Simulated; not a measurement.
# The vacancy V_O in SrO (Fm-3m) at charge +1

Wanted: the geometry of V_O at charge +1 in SrO (Fm-3m), and the states that it brings. We take a cell of 64 host atoms with 1 O taken out.

Program: an electronic-structure code. Level of theory: plane-wave PAW DFT, r2SCAN; relaxation and single points of a defect supercell at fixed charge in a uniform background. Results are calculated unless marked as measured.

## (1) The starting structure

The cell holds 63 atoms: 32 Sr and 31 O. Its edges and angles: a = 10.321 Å, b = 10.321 Å, c = 10.321 Å, α = 90.0°, β = 90.0°, γ = 90.0°. It derives from SrO (space group Fm-3m). Nearest the centre at fractional (0.500, 0.500, 0.500): Sr27 at 2.58 Å, Sr59 at 2.58 Å, Sr58 at 2.58 Å, Sr57 at 2.58 Å, Sr49 at 2.58 Å, Sr42 at 2.58 Å, O23 at 3.65 Å, O16 at 3.65 Å. The cell carries charge +1.

Structure file:

```xyz
63
Lattice="10.3205 0.0000 0.0000 0.0000 10.3205 0.0000 0.0000 0.0000 10.3205" Properties=species:S:1:pos:R:3 pbc="T T T"
Sr    0.0000    0.0000    2.5801
Sr    0.0000    2.5801    0.0000
Sr    2.5801    0.0000    0.0000
Sr    2.5801    2.5801    2.5801
O     0.0000    0.0000    0.0000
O     0.0000    2.5801    2.5801
O     2.5801    0.0000    2.5801
O     2.5801    2.5801    0.0000
Sr    0.0000    0.0000    7.7404
Sr    0.0000    2.5801    5.1603
Sr    2.5801    0.0000    5.1603
Sr    2.5801    2.5801    7.7404
O     0.0000    0.0000    5.1603
O     0.0000    2.5801    7.7404
O     2.5801    0.0000    7.7404
O     2.5801    2.5801    5.1603
Sr    0.0000    5.1603    2.5801
Sr    0.0000    7.7404    0.0000
Sr    2.5801    5.1603    0.0000
Sr    2.5801    7.7404    2.5801
O     0.0000    5.1603    0.0000
O     0.0000    7.7404    2.5801
O     2.5801    5.1603    2.5801
O     2.5801    7.7404    0.0000
Sr    0.0000    5.1603    7.7404
Sr    0.0000    7.7404    5.1603
Sr    2.5801    5.1603    5.1603
Sr    2.5801    7.7404    7.7404
O     0.0000    5.1603    5.1603
O     0.0000    7.7404    7.7404
O     2.5801    5.1603    7.7404
O     2.5801    7.7404    5.1603
Sr    5.1603    0.0000    2.5801
Sr    5.1603    2.5801    0.0000
Sr    7.7404    0.0000    0.0000
Sr    7.7404    2.5801    2.5801
O     5.1603    0.0000    0.0000
O     5.1603    2.5801    2.5801
O     7.7404    0.0000    2.5801
O     7.7404    2.5801    0.0000
Sr    5.1603    0.0000    7.7404
Sr    5.1603    2.5801    5.1603
Sr    7.7404    0.0000    5.1603
Sr    7.7404    2.5801    7.7404
O     5.1603    0.0000    5.1603
O     5.1603    2.5801    7.7404
O     7.7404    0.0000    7.7404
O     7.7404    2.5801    5.1603
Sr    5.1603    5.1603    2.5801
Sr    5.1603    7.7404    0.0000
Sr    7.7404    5.1603    0.0000
Sr    7.7404    7.7404    2.5801
O     5.1603    5.1603    0.0000
O     5.1603    7.7404    2.5801
O     7.7404    5.1603    2.5801
O     7.7404    7.7404    0.0000
Sr    5.1603    5.1603    7.7404
Sr    5.1603    7.7404    5.1603
Sr    7.7404    5.1603    5.1603
Sr    7.7404    7.7404    7.7404
O     5.1603    7.7404    7.7404
O     7.7404    5.1603    7.7404
O     7.7404    7.7404    5.1603
```

Known beforehand: the electronic dielectric constant, 3.86, and the static one, 21.43, computed on the host (DFPT, PBEsol, on the r2SCAN cell), and a cell off the functional's own equilibrium shifts the ionic part.

The cell's shortest repeat is 10.3 Å.

The run is spin-polarised, with the moment locked to 1 μB.

## (2) Relaxing the atoms, r2SCAN

Each atom starts 0.05 Å or so off its site in a random direction: a symmetric start keeps its symmetry, and would miss off-centre moves and Jahn–Teller distortions. Forces are taken at one point at (¼, ¼, ¼). The cell holds 1 electron fewer than the neutral one, with a uniform background that keeps it neutral on the whole. The electron count is odd, so at least one spin is unpaired; this run locks the moment at 1 μB.

The input, qp1_M1.relax/input.yaml:

```yaml
crystal:
  lattice:
    - [5.16027195, 0.0, 0.0]
    - [0.0, 5.16027195, 0.0]
    - [0.0, 0.0, 5.16027195]
  atoms:
    - { symbol: Sr, position: [0.0, 0.0, 0.5] }
    - { symbol: Sr, position: [0.0, 0.5, 0.0] }
    - { symbol: Sr, position: [0.5, 0.0, 0.0] }
    - { symbol: Sr, position: [0.5, 0.5, 0.5] }
    - { symbol: O, position: [0.0, 0.0, 0.0] }
    - { symbol: O, position: [0.0, 0.5, 0.5] }
    - { symbol: O, position: [0.5, 0.0, 0.5] }
    - { symbol: O, position: [0.5, 0.5, 0.0] }
  supercell: [2, 2, 2]
  defects: [{ vacancy: 60 }]
total_charge: 1
basis:
  ecutwfc: 500
  xc_grid: 2
hamiltonian:
  xc: r2scan
  pseudopotentials: { kind: paw, paw: { folder: soft_1 } }
kpoints:
  mp_grid: { grid: [1, 1, 1], shift: [0.25, 0.25, 0.25] }
magnetization:
  spin_polarized: true
  initial_magnetization: 1
  spin_locking: { lock_magnetization: hard }
scf:
  occupations: { method: fixed }
  max_iter: 60
output:
  forces: true
  charged_corrections: { epsilon: 3.86, static_epsilon: 21.43 }
relax:
  f_tol: 0.02
  max_steps: 80
  random_displacement: { amplitude: 0.05, seed: 4726 }
checkpoint:
  write: "../qp1_M1.relax.run"
  compress: false
  write_wavefunctions: true
  write_every: 100000
```

On the command line:

```
$ dft run input.yaml --threads 4 --pin off --max-ram 15073MiB --backend cpu --events-out ev --progress --plain --runs-dir out
```

Numbers of over 12 decimals in the logs are rounded to 6 here.

The log of the run:

```text
[... repeated set-up lines and file paths are left out, and long positions are rounded to six places ...]
Warning: This run holds its total moment fixed (magnetization.spin_locking.lock_magnetization: hard) and mixes its density by anderson or broyden (scf.mixing.algorithm, typed or taken by auto). [...]
Engine: dft, aarch64-unknown-linux-gnu
Pseudopotentials: kind: paw
Pseudopotential: Sr, paw, valence charge 10, recommended cutoff 500 eV (meta_gga), soft_1/Sr.paw
Pseudopotential: O, paw, valence charge 6, recommended cutoff 500 eV (meta_gga), soft_1/O.paw
Functional definition: r2SCAN
  parameter k0 = 0.174
  parameter k1 = 0.065
  parameter a1 = 4.9479
  exchange = r2scan_x(k0 = k0, k1 = k1, a1 = a1)
  correlation = r2scan_c
Crystal: 63 atoms, lattice volume = 1099.279 Å³
Basis set: ecut = 500 eV, 28017 PW (Γ), exchange–correlation on 160×160×160 points (8 copies of the dense FFT grid, shifted against one another)
Bands: 316, of which v1, the nominal top of the filled ones, is band 253 counted from 1 (252 counted from 0)
Symmetry: 1 space group operations
k-points: 1
Non-local potential: Sr, projectors of the file, l = 0: 3, l = 1: 2, l = 2: 2
Non-local potential: O, projectors of the file, l = 0: 2, l = 1: 2, l = 2: 1
PAW form: soft (Blöchl's): semilocal exchange-correlation on the pseudo side does not see the compensation charge
PAW frozen core: Sr, regenerated for the run's functional (the file was generated under x = pbe(κ = 0.804, μ = 0.219515), c = pbe(β = 0.066725))
PAW frozen core: O, regenerated for the run's functional (the file was generated under x = pbe(κ = 0.804, μ = 0.219515), c = pbe(β = 0.066725))
PAW one-centre angular grid: Sr, 302 points (default); XC on 160 Gauss nodes
PAW one-centre angular grid: O, 302 points (default); XC on 160 Gauss nodes
Initial density: superposition of atomic densities (chi_scale 0.1, normalization cell, long waves kept (reshape's long-wave potential 0.41 eV rms))
Starting moments: Σ|m| = 1 μB on 63 of 63 sites
Initial wavefunctions: pseudopotential atomic-orbital guess
Functional: x = r2scan, c = r2scan; τ floored in thin density (d = 2e-4 eV/Å³)
SCF iter   1: F=—  HF=-131503.783650 eV  |F-HF|=—  |Δ(HF+E_count)|=         —  Δρ=3.74e-2 (↑3.74e-2 ↓3.74e-2)  dr2=5.11e1  dr2_τ=5.57e-1  dr2_m=4.79e-2  M=1.000 μB ∫|m|=1.094 μB  β_m=1.20  ethr=3.10e-3  ⟨swp⟩=7.0  Hψ=2270  notcnv=0  defer=108
preconditioner: auto → Resta (q_TF=auto, 2.397 Å⁻¹)  ε∞=3.3  [insulator: Δε(μ)=0.259 eV  Ē_g=15.633 eV  n_scr=250 (ndim 8)  ℏωp=23.5 eV  f_vac=0.000  ε∞_Penn≈3.3]
spin=Collinear: Resta preconditioning applied to the charge; magnetization (m = ρ↑ − ρ↓) channel mixes plain (no charge-response kernel on spin).
SCF iter   2: F=—  HF=-131500.974106 eV  |F-HF|=—  |Δ(HF+E_count)|=    2.81e0  Δρ=1.58e-2 (↑1.58e-2 ↓1.57e-2)  dr2=1.15e1  dr2_τ=2.10e-1  dr2_m=5.16e-3  M=1.000 μB ∫|m|=1.199 μB  β_m=1.20  ethr=3.10e-3  ⟨swp⟩=4.5  Hψ=1299  notcnv=0  defer=120  κ⁻¹=1.0e0(r=1)
SCF iter   3: F=—  HF=-131501.390971 eV  |F-HF|=—  |Δ(HF+E_count)|=   4.17e-1  Δρ=1.04e-2 (↑1.04e-2 ↓1.04e-2)  dr2=5.66e0  dr2_τ=4.56e-2  dr2_m=2.84e-4  M=1.000 μB ∫|m|=1.130 μB  β_m=1.20  ethr=2.28e-3  ⟨swp⟩=2.5  Hψ=526  notcnv=0  defer=120  κ⁻¹=3.4e-2(r=2)
SCF iter   4: F=—  HF=-131502.924754 eV  |F-HF|=—  |Δ(HF+E_count)|=    1.53e0  Δρ=3.54e-3 (↑3.54e-3 ↓3.52e-3)  dr2=5.83e-1  dr2_τ=5.62e-3  dr2_m=7.19e-4  M=1.000 μB ∫|m|=1.051 μB  β_m=1.20  ethr=1.12e-3  ⟨swp⟩=3.5  Hψ=911  notcnv=0  defer=123  κ⁻¹=7.8e-3(r=3)
SCF iter   5: F=—  HF=-131503.036714 eV  |F-HF|=—  |Δ(HF+E_count)|=   1.12e-1  Δρ=2.01e-3 (↑1.96e-3 ↓2.01e-3)  dr2=1.13e-1  dr2_τ=2.05e-3  dr2_m=6.35e-5  M=1.000 μB ∫|m|=1.039 μB  β_m=1.20  ethr=1.15e-4  ⟨swp⟩=3.0  Hψ=1014  notcnv=0  defer=123  κ⁻¹=6.5e-4(r=4)
SCF iter   6: F=—  HF=-131503.082096 eV  |F-HF|=—  |Δ(HF+E_count)|=   4.54e-2  Δρ=5.74e-4 (↑5.74e-4 ↓4.94e-4)  dr2=7.98e-3  dr2_τ=1.84e-4  dr2_m=2.18e-4  M=1.000 μB ∫|m|=1.059 μB  β_m=1.20  ethr=2.24e-5  ⟨swp⟩=3.5  Hψ=906  notcnv=0  defer=123  κ⁻¹=1.9e-4(r=5)
SCF iter   7: F=—  HF=-131503.082272 eV  |F-HF|=—  |Δ(HF+E_count)|=   1.75e-4  Δρ=2.19e-4 (↑2.09e-4 ↓2.19e-4)  dr2=1.20e-3  dr2_τ=3.21e-5  dr2_m=1.25e-5  M=1.000 μB ∫|m|=1.041 μB  β_m=1.20  ethr=1.58e-6  ⟨swp⟩=3.0  Hψ=1130  notcnv=0  defer=123  κ⁻¹=2.7e-5(r=6)
SCF iter   8: F=—  HF=-131503.082541 eV  |F-HF|=—  |Δ(HF+E_count)|=   2.70e-4  Δρ=1.43e-4 (↑1.43e-4 ↓1.33e-4)  dr2=3.91e-4  dr2_τ=1.25e-5  dr2_m=3.40e-6  M=1.000 μB ∫|m|=1.036 μB  β_m=1.20  ethr=2.37e-7  ⟨swp⟩=2.5  Hψ=899  notcnv=0  defer=123  κ⁻¹=6.3e-6(r=7)
SCF iter   9: F=—  HF=-131503.082827 eV  |F-HF|=—  |Δ(HF+E_count)|=   2.86e-4  Δρ=4.56e-5 (↑4.26e-5 ↓4.56e-5)  dr2=3.73e-5  dr2_τ=1.46e-6  dr2_m=7.98e-7  M=1.000 μB ∫|m|=1.036 μB  β_m=1.20  ethr=7.74e-8  ⟨swp⟩=2.0  Hψ=948  notcnv=0  defer=123  κ⁻¹=9.5e-7(r=8)
SCF iter  10: F=—  HF=-131503.082847 eV  |F-HF|=—  |Δ(HF+E_count)|=   1.94e-5  Δρ=2.33e-5 (↑2.33e-5 ↓2.25e-5)  dr2=1.34e-5  dr2_τ=3.51e-7  dr2_m=3.56e-8  M=1.000 μB ∫|m|=1.036 μB  β_m=1.20  ethr=1.98e-9  ⟨swp⟩=4.5  Hψ=1966  notcnv=0  κ⁻¹=1.0e-6(r=8)
SCF iter  11: F=-131503.082853 eV  HF=-131503.082853 eV  |F-HF|=2.82e-7  |Δ(HF+E_count)|=   5.94e-6  Δρ=6.42e-6 (↑6.37e-6 ↓6.42e-6)  dr2=9.14e-7  dr2_τ=5.45e-8  dr2_m=3.42e-8  M=1.000 μB ∫|m|=1.036 μB  ethr=1.98e-9  ⟨swp⟩=4.0  Hψ=1854  notcnv=0
SCF 1 converged in 11 iterations: F = -131503.082853 eV  dr2 = 9.14e-7
  greatest PAW one-centre occupation: 0.989 electrons in one spin orbital (limit 2), on the Sr atom at site 26 (counted from 0), in its partial waves of l = 0
relax step   1: F+E_penalty+E_count = -131503.08285291 eV  Δ(F+E_penalty+E_count) = +0.000e0 eV  max|allowed force component| = 1.624e0 eV/Å  Δτ_max = 0.0000 Å  (11 SCF iters, dr2 threshold 1.00e-5 eV, accepted)
[... the SCF cycles and remarks between the steps are left out from here to the last step ...]
relax step   2: F+E_penalty+E_count = -131503.89062532 eV  Δ(F+E_penalty+E_count) = -8.078e-1 eV  max|allowed force component| = 8.678e-1 eV/Å  Δτ_max = 0.1959 Å  (8 SCF iters, dr2 threshold 1.00e-4 eV, accepted)
relax step   3: F+E_penalty+E_count = -131504.23423044 eV  Δ(F+E_penalty+E_count) = -3.436e-1 eV  max|allowed force component| = 4.755e-2 eV/Å  Δτ_max = 0.0715 Å  (7 SCF iters, dr2 threshold 4.71e-5 eV, accepted)
SCF iter   1: F=—  HF=-131504.236863 eV  |F-HF|=—  |Δ(HF+E_count)|=         —  Δρ=1.89e-4 (↑1.89e-4 ↓1.89e-4)  dr2=1.15e-3  dr2_τ=3.82e-3  dr2_m=1.20e-6  M=1.000 μB ∫|m|=1.032 μB  β_m=1.20  ethr=3.14e-6  ⟨swp⟩=6.0  Hψ=1487  notcnv=0  defer=122
SCF iter   2: F=—  HF=-131504.239380 eV  |F-HF|=—  |Δ(HF+E_count)|=   2.52e-3  Δρ=1.22e-4 (↑1.21e-4 ↓1.22e-4)  dr2=4.89e-4  dr2_τ=7.51e-6  dr2_m=9.14e-8  M=1.000 μB ∫|m|=1.032 μB  β_m=1.20  ethr=2.27e-7  ⟨swp⟩=2.5  Hψ=1187  notcnv=0  defer=122  κ⁻¹=1.0e0(r=1)
SCF iter   3: F=—  HF=-131504.239277 eV  |F-HF|=—  |Δ(HF+E_count)|=   1.03e-4  Δρ=6.49e-5 (↑6.49e-5 ↓6.43e-5)  dr2=1.30e-4  dr2_τ=2.00e-6  dr2_m=6.27e-8  M=1.000 μB ∫|m|=1.032 μB  β_m=1.20  ethr=9.69e-8  ⟨swp⟩=2.0  Hψ=898  notcnv=0  defer=120  κ⁻¹=3.1e-2(r=2)
SCF iter   4: F=—  HF=-131504.239292 eV  |F-HF|=—  |Δ(HF+E_count)|=   1.54e-5  Δρ=2.02e-5 (↑2.02e-5 ↓2.00e-5)  dr2=1.40e-5  dr2_τ=2.25e-7  dr2_m=8.83e-9  M=1.000 μB ∫|m|=1.032 μB  β_m=1.20  ethr=2.58e-8  ⟨swp⟩=2.5  Hψ=1180  notcnv=0  defer=120  κ⁻¹=9.7e-4(r=3)
SCF iter   5: F=—  HF=-131504.235714 eV  |F-HF|=—  |Δ(HF+E_count)|=   3.58e-3  Δρ=1.06e-5 (↑1.04e-5 ↓1.06e-5)  dr2=4.62e-6  dr2_τ=5.79e-8  dr2_m=5.48e-9  M=1.000 μB ∫|m|=1.032 μB  β_m=1.20  ethr=2.77e-9  ⟨swp⟩=2.0  Hψ=742  notcnv=0  defer=116  κ⁻¹=3.3e-4(r=4)
SCF iter   6: F=—  HF=-131504.235715 eV  |F-HF|=—  |Δ(HF+E_count)|=   9.21e-7  Δρ=3.43e-6 (↑2.83e-6 ↓3.43e-6)  dr2=3.35e-7  dr2_τ=6.25e-9  dr2_m=8.45e-9  M=1.000 μB ∫|m|=1.032 μB  β_m=1.20  ethr=9.15e-10  ⟨swp⟩=2.0  Hψ=897  notcnv=0  defer=116  κ⁻¹=4.2e-5(r=5)
SCF iter   7: F=—  HF=-131504.235715 eV  |F-HF|=—  |Δ(HF+E_count)|=   2.38e-8  Δρ=2.04e-6 (↑2.04e-6 ↓1.97e-6)  dr2=9.74e-8  dr2_τ=2.10e-9  dr2_m=8.70e-10  M=1.000 μB ∫|m|=1.032 μB  β_m=1.20  ethr=1.98e-11  ⟨swp⟩=5.0  Hψ=2123  notcnv=0  κ⁻¹=1.3e-5(r=6)
SCF iter   8: F=-131504.235715 eV  HF=-131504.235715 eV  |F-HF|=6.52e-9  |Δ(HF+E_count)|=   1.81e-8  Δρ=1.03e-6 (↑1.03e-6 ↓9.69e-7)  dr2=2.10e-8  dr2_τ=5.96e-10  dr2_m=2.00e-10  M=1.000 μB ∫|m|=1.032 μB  ethr=1.93e-11  ⟨swp⟩=3.5  Hψ=1641  notcnv=0
SCF 4 converged in 8 iterations: F = -131504.235715 eV  dr2 = 2.10e-8
relax step   4: F+E_penalty+E_count = -131504.23571528 eV  Δ(F+E_penalty+E_count) = -1.485e-3 eV  max|allowed force component| = 2.623e-3 eV/Å  Δτ_max = 0.0059 Å  (8 SCF iters, accepted)
NSCF: frozen V_eff on 1 k-points
the band table was solved once a step of the walk had ended and its energy, with any forces and stress, was formed, with the checks that follow a solve (3236 applications of the Hamiltonian). They found nothing against the state; [...]
iter 1 solved again at ethr=4.17e-12 eV; its pass at ethr=3.10e-3 eV (dr2=2.11e-8 eV) is discarded
SCF iter   1: F=—  HF=-131504.235715 eV  |F-HF|=—  |Δ(HF+E_count)|=         —  Δρ=1.03e-6 (↑1.03e-6 ↓9.69e-7)  dr2=2.09e-8  dr2_τ=5.94e-10  dr2_m=2.01e-10  M=1.000 μB ∫|m|=1.032 μB  β_m=1.20  ethr=4.17e-12  ⟨swp⟩=2.5  Hψ=2231  notcnv=0
SCF iter   2: F=-131504.235715 eV  HF=-131504.235715 eV  |F-HF|=5.18e-9  |Δ(HF+E_count)|=   3.35e-9  Δρ=7.27e-7 (↑7.27e-7 ↓7.24e-7)  dr2=1.18e-8  dr2_τ=2.76e-10  dr2_m=1.18e-11  M=1.000 μB ∫|m|=1.032 μB  ethr=4.14e-12  ⟨swp⟩=3.0  Hψ=1250  notcnv=0
SCF 5 converged in 2 iterations: F = -131504.235715 eV  dr2 = 1.18e-8
NSCF: frozen V_eff on 1 k-points
the band table was solved once a step of the walk had ended and its energy, with any forces and stress, was formed, with the checks that follow a solve (2051 applications of the Hamiltonian). They found nothing against the state; [...]
SCF converged after 2 iterations
Stability not checked: this state was not tested for a lower state beside it, because the mixer in use, unlike msr1, does not test its closes by its own steps (another_mixer; see scf.mixing.algorithm and scf.lower_state_search)
Magnetization: 1.0000 μB (253.0000 up, 252.0000 down)
Absolute magnetization: 1.0310 μB (∫|ρ↑−ρ↓|, with the PAW one-centre terms)
Spin contamination: 0.0010 ħ² per cell (⟨S²⟩ above its minimum at these occupations)
Per-site moments (μB) at R_I (Å): [(-1.4889891753231093e-6, 1.059803), (-1.4878045739232182e-6, 1.059847), (-1.4872982993631031e-6, 1.059979), [... 60 left out ...]
Free energy (F): -131504.235715 eV
Harris-Foulkes:  -131504.235715 eV  (|F-HF|=5.18e-9)
Internal energy: -131504.235715 eV  (E = F + TS)
E sigma→0 (E₀):  -131504.235715 eV
Fermi energy:    9.271377 (↑ 9.271377, ↓ 7.327470) eV
--- Per-component energies (eV) ---
  E_band       = -2313.006367
  E_kinetic    = 12795.964982
  E_local      = -28655.483609  (includes V_loc(G=0)·N_el)
  E_nonlocal   = 9041.849650
  E_hartree    = 7743.974634
  E_xc         = -7537.594269
  E_vxc        = -8709.590523  (∫ρ·V_xc dr)
  E_paw        = -91876.428974  (= ΣΔE_a)
  E_vpaw       = -2772.522211  (= ΣTr[D̂ρ^β])
  E_aug_tail   = 0.008655  (compensation charges beyond the density's cutoff)
  E_vtau       = 498.817386  (kinetic-family band-sum trace: ∫τ·v_τ [+ j·A + Jᵃ·Aᵃ] dr)
  E_ewald      = -33010.863451
  E_core_change = -5.663333  (= ΣΔE_core)
  E_smearing   = -0.000000  (= −TS)
  E_closure    = 0.000000  (closes the sum)
  E_deformation_potential = 18.491782  (in the stress; not in F)
  Σ components = -131504.235715   (vs F -131504.235715, Δ=0.00e0)
--- Forces (eV/Å), atoms counted from 1 ---
  atom   1  Sr     0.00214725     0.00084875    -0.00008571
  atom   2  Sr     0.00162276     0.00067485    -0.00149491
  [... 13 atoms left out ...]
  atom  16  O      0.00134835     0.00039132    -0.00087381
  [... 6 atoms left out ...]
  atom  23  O      0.00173940     0.00062122    -0.00019434
  [... 3 atoms left out ...]
  atom  27  Sr    -0.00026421    -0.00006442    -0.00059928
  [... 14 atoms left out ...]
  atom  42  Sr     0.00101903    -0.00082591    -0.00073503
  [... 3 atoms left out ...]
  atom  46  O      0.00190273     0.00075415    -0.00126342
  [... 1 atom left out ...]
  atom  48  O      0.00086443     0.00131213    -0.00096454
  atom  49  Sr     0.00090716    -0.00040421    -0.00304616
  [... 7 atoms left out ...]
  atom  57  Sr     0.00204711     0.00161859     0.00071020
  atom  58  Sr     0.00204015     0.00239709     0.00017644
  atom  59  Sr     0.00354075     0.00033989    -0.00035397
  [... 4 atoms left out ...]
  max |Σ_I F_I| component: 1.05e-1 eV/Å
--- Charged-cell corrections in eV (Makov–Payne, q = +1.000 e, ε = 21.430) ---
  F (periodic)     = -131504.235715  (uncorrected; the corrections below are reported, never added to it)
  E_corr1          = +0.092364  (monopole, q²α_M/2εL)
  F Makov-Payne    = -131504.143351  (F + E_corr1; no measured alignment; for a localised charge, not one spread in a band: unchecked)
  no potential alignment in this run, which stands beside a crystal: run the host's input off dft write-host-input, and read the two finished runs by dft place-levels (neither reads a slab, a wire or a sheet, whose cell leaves a vacuum)
--- Band table (eV) ---
  k-point 0 ↑: bands = ["-26.0325", "-26.0040", "-26.0037", "-26.0021", [... 308 left out ...] "15.4766", "15.4906", "15.5606", "15.5785"]
  k-point 0 ↓: bands = ["-26.0075", "-25.9797", "-25.9794", "-25.9775", [... 308 left out ...] "15.4839", "15.4963", "15.5617", "15.5807"]
--- Relaxed structure (4 steps of the walk, 4 accepted, 0 SCFs on fresh bases) ---
  F+E_penalty+E_count = -131504.23571528 eV   max|allowed force component| = 2.623e-3 eV/Å
  atoms:
    - { symbol: Sr, position: [0.000938, 0.000333, 0.248710] }
    - { symbol: Sr, position: [0.000954, 0.249302, -0.000208] }
    [... 13 atoms left out ...]
    - { symbol: O, position: [0.252474, 0.251881, 0.499774] }
    [... 6 atoms left out ...]
    - { symbol: O, position: [0.252456, 0.500336, 0.251312] }
    [... 3 atoms left out ...]
    - { symbol: Sr, position: [0.239042, 0.500313, 0.499739] }
    [... 14 atoms left out ...]
    - { symbol: Sr, position: [0.500917, 0.238460, 0.499775] }
    [... 3 atoms left out ...]
    - { symbol: O, position: [0.500962, 0.251920, 0.748241] }
    [... 1 atom left out ...]
    - { symbol: O, position: [0.749365, 0.251907, 0.499812] }
    - { symbol: Sr, position: [0.500911, 0.500312, 0.237959] }
    [... 7 atoms left out ...]
    - { symbol: Sr, position: [0.500967, 0.500364, 0.761668] }
    - { symbol: Sr, position: [0.500965, 0.762186, 0.499813] }
    - { symbol: Sr, position: [0.762784, 0.500384, 0.499825] }
    [... 4 atoms left out ...]
```

Run time: 4.3 min. Hardware: 4 threads of Arm Neoverse V2, shared host; peak memory 4.9 GiB; 17 min of CPU time.

Step by step:

```tsv
step	energy less that of the first step (eV)	largest force component (eV/Å)
1	0.0000	1.6241
2	-0.8078	0.8678
3	-1.1514	0.0476
4	-1.1529	0.0026
```

The atoms that moved most (Å, from the sites as typed, ahead of the random displacement, the mean shift of all atoms taken out):

```tsv
atom	dx	dy	dz	length
Sr27	-0.123	0.000	0.000	0.123
Sr57	0.000	0.000	0.123	0.123
Sr42	0.000	-0.123	0.000	0.123
Sr58	0.000	0.122	0.000	0.122
Sr59	0.122	0.000	0.000	0.122
Sr49	0.000	0.000	-0.122	0.122
Sr17	0.000	0.000	-0.027	0.027
Sr11	-0.027	0.000	0.000	0.027
```

The largest force component ends at 0.0026 eV/Å, within the tolerance of 0.02 eV/Å. The energy fell by 1.15 eV, counted from the randomly displaced start.

The atoms nearest to the centre after the run:

```tsv
atom	distance (Å)
Sr27	2.693
Sr42	2.699
Sr57	2.701
Sr49	2.704
Sr58	2.706
Sr59	2.712
O16	3.617
O31	3.617
O23	3.621
O32	3.622
O46	3.622
O38	3.625
O61	3.627
O54	3.630
O48	3.630
O62	3.632
```

(Part 1 of 2 ends here.)

[Logs are printed without paths, hosts, clocks, repeated set-up lines and the standing remarks that a program may print on its own settings, such as how far it seeks lower states.]

[Hosts, paths, dates, database ids (printed as entryN), source tags and the programs' standing remarks are cut or masked in the printed files.]

[A defect's name tells the site on which it was built; relaxed atoms can leave that site.]

[For some hosts the program warned that the k-mesh of the response run may be too coarse for force constants and the static dielectric constant; such warnings are not shown here.]
